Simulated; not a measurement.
In doubt: masses and optical values from hybrid runs of this build are listed as unsure, which bears on the screening that GW takes from such a start.

Two G0W0 runs on GeS (Pnma).

```xyz
8
Lattice="10.4810 0.0000 0.0000 0.0000 3.6460 0.0000 0.0000 0.0000 4.2990" Properties=species:S:1:pos:R:3 pbc="T T T"
Ge    1.2797    0.9115    0.5490
Ge    3.9608    2.7345    2.6985
Ge    6.5202    0.9115    1.6005
Ge    9.2013    2.7345    3.7500
S     8.9036    0.9115    2.1594
S     6.8179    2.7345    0.0099
S     3.6631    0.9115    4.2891
S     1.5774    2.7345    2.1396
```

The cell and positions come from the Crystallography Open Database and are kept as given unless a step says otherwise. PAW set soft_2, made with PBE.

The first (start HSE06, 2×4×4 mesh, 1055 empty bands, screening to 200 eV; 1 × NVIDIA H100 80GB HBM3 (shared by 6 runs) with 2 threads of AMD EPYC 7R13 (Zen 3), shared host) gave, on its mesh: starting gap 1.71 eV, G0W0 gap 1.86 eV, RPA ε∞ (mean) 9.62, 4.4 min.

Q: The second changes start from HSE06 to PBE0. What does it give?

It gave: starting gap 2.38 eV, G0W0 gap 2.02 eV, RPA ε∞ (mean) 8.25, 4.6 min. The G0W0 gap moves by +0.16 eV, +0.67 eV from the start and −0.51 eV from the correction. Σc changes by −0.06 eV at the valence top and +0.07 eV at the conduction bottom, and Σx − Vxc between them by −0.64 eV.

Limits: not at the basis limit; no spin-orbit coupling; coarse k mesh.

[Paths, hosts, dates, memory and timing lines, banners, echoed tables and standing remarks are left out of the program output.]

[Logs are printed without paths, hosts, clocks, repeated set-up lines and the standing remarks that a program may print on its own settings, such as how far it seeks lower states.]

[Runs of the session that timed out or met a known fault of the program may be left out.]

[Cells called generated may have been cut or substituted from an entry of the Crystallography Open Database or the Materials Project.]

[Hosts, paths, dates, database ids (printed as entryN), source tags and the programs' standing remarks are cut or masked in the printed files.]
